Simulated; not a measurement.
## AlNi (Pm-3m): energy less the reference against strain, fitted and tested on a withheld row

The database entry behind the starting cell differs from later determinations by our own check (about 0.2 % short), so it need not match the best structure at ambient conditions.

System: AlNi (Pm-3m), 1 Al and 1 Ni in the cell. From the study “AlNi (Pm-3m): modes against biaxial strain in the (111) plane”.

Method: DFT LDA, scalar-relativistic, plane waves, PAW; PAW set soft_1. Settings shared by all rows: cutoff 420 eV. The runs are without spin polarisation, although the cell has an odd electron count. The PAW files were made for PBE; the program adapts parts of them to the functional of the run, but their partial waves stay those of PBE, an approximation that was not tested in this session. Only the zone centre was solved, so an instability at another wavevector cannot show here.

Stress is positive in compression; energies are extrapolated to zero smearing, and E0 is that at rest; the edges not held and the atoms are relaxed in each cell; all runs use 16×16×16 k points and Methfessel-Paxton smearing of 0.2 eV.

The table, with one value held back:

```
strain (%)  energy less the reference (meV/atom)
        -4                                 50.25
        -3                                 27.64
        -2                                 12.00
        -1                                  2.93
         0                                  0.00
         1                                  2.80
         2                                     ?
         3                                 24.14
         4                                 42.00
```

Fit the rows given and predict the energy less the reference at strain = 2 %.

**Law.** Counted from rest, the energy starts with the square of the strain, and a cubic term holds the first anharmonic part. In symbols, E = c2 x² + c3 x³, x in %, with energy less the reference in meV/atom.

**Fit.** Least squares on 7 rows gives c2 = 2.8811 and c3 = -0.064475.

```csv
strain (%),computed,fit,computed − fit
-4,50.25,50.224,0.026
-3,27.64,27.671,-0.031
-2,12.00,12.040,-0.040
-1,2.93,2.946,-0.016
1,2.80,2.817,-0.017
3,24.14,24.189,-0.049
4,42.00,41.971,0.029
```

The cubic term is negative, so stretching costs less than compression of the same size.

**Prediction.** At strain = 2 % the law predicts 11.009 meV/atom. The computed value is 10.95 meV/atom, 0.059 below the prediction. The row lies between fitted rows, so this is an interpolation. The miss is 1.9 times the rms residual of the fit, 0.032.

Wall times in the study that this comes from, which may hold more runs than are used here (LDA, AlNi, 2 atoms, cutoff 420 eV), all on 4 threads of Arm Neoverse V2, shared host:

| run | k-mesh | runs | wall time |
| --- | --- | --- | --- |
| cell relaxation | 8×8×8 | 1 | 1.1 s |
| cell relaxation | 14×14×14 | 1 | 2.4 s |
| cell relaxation | 16×16×16 | 9 | 2.7 to 10 s each |
| DFPT phonons | 16×16×16 | 9 | 7.7 to 20 s each |

[Logs are printed without paths, hosts, clocks, repeated set-up lines and the standing remarks that a program may print on its own settings, such as how far it seeks lower states.]

[Hosts, paths, dates, database ids (printed as entryN), source tags and the programs' standing remarks are cut or masked in the printed files.]
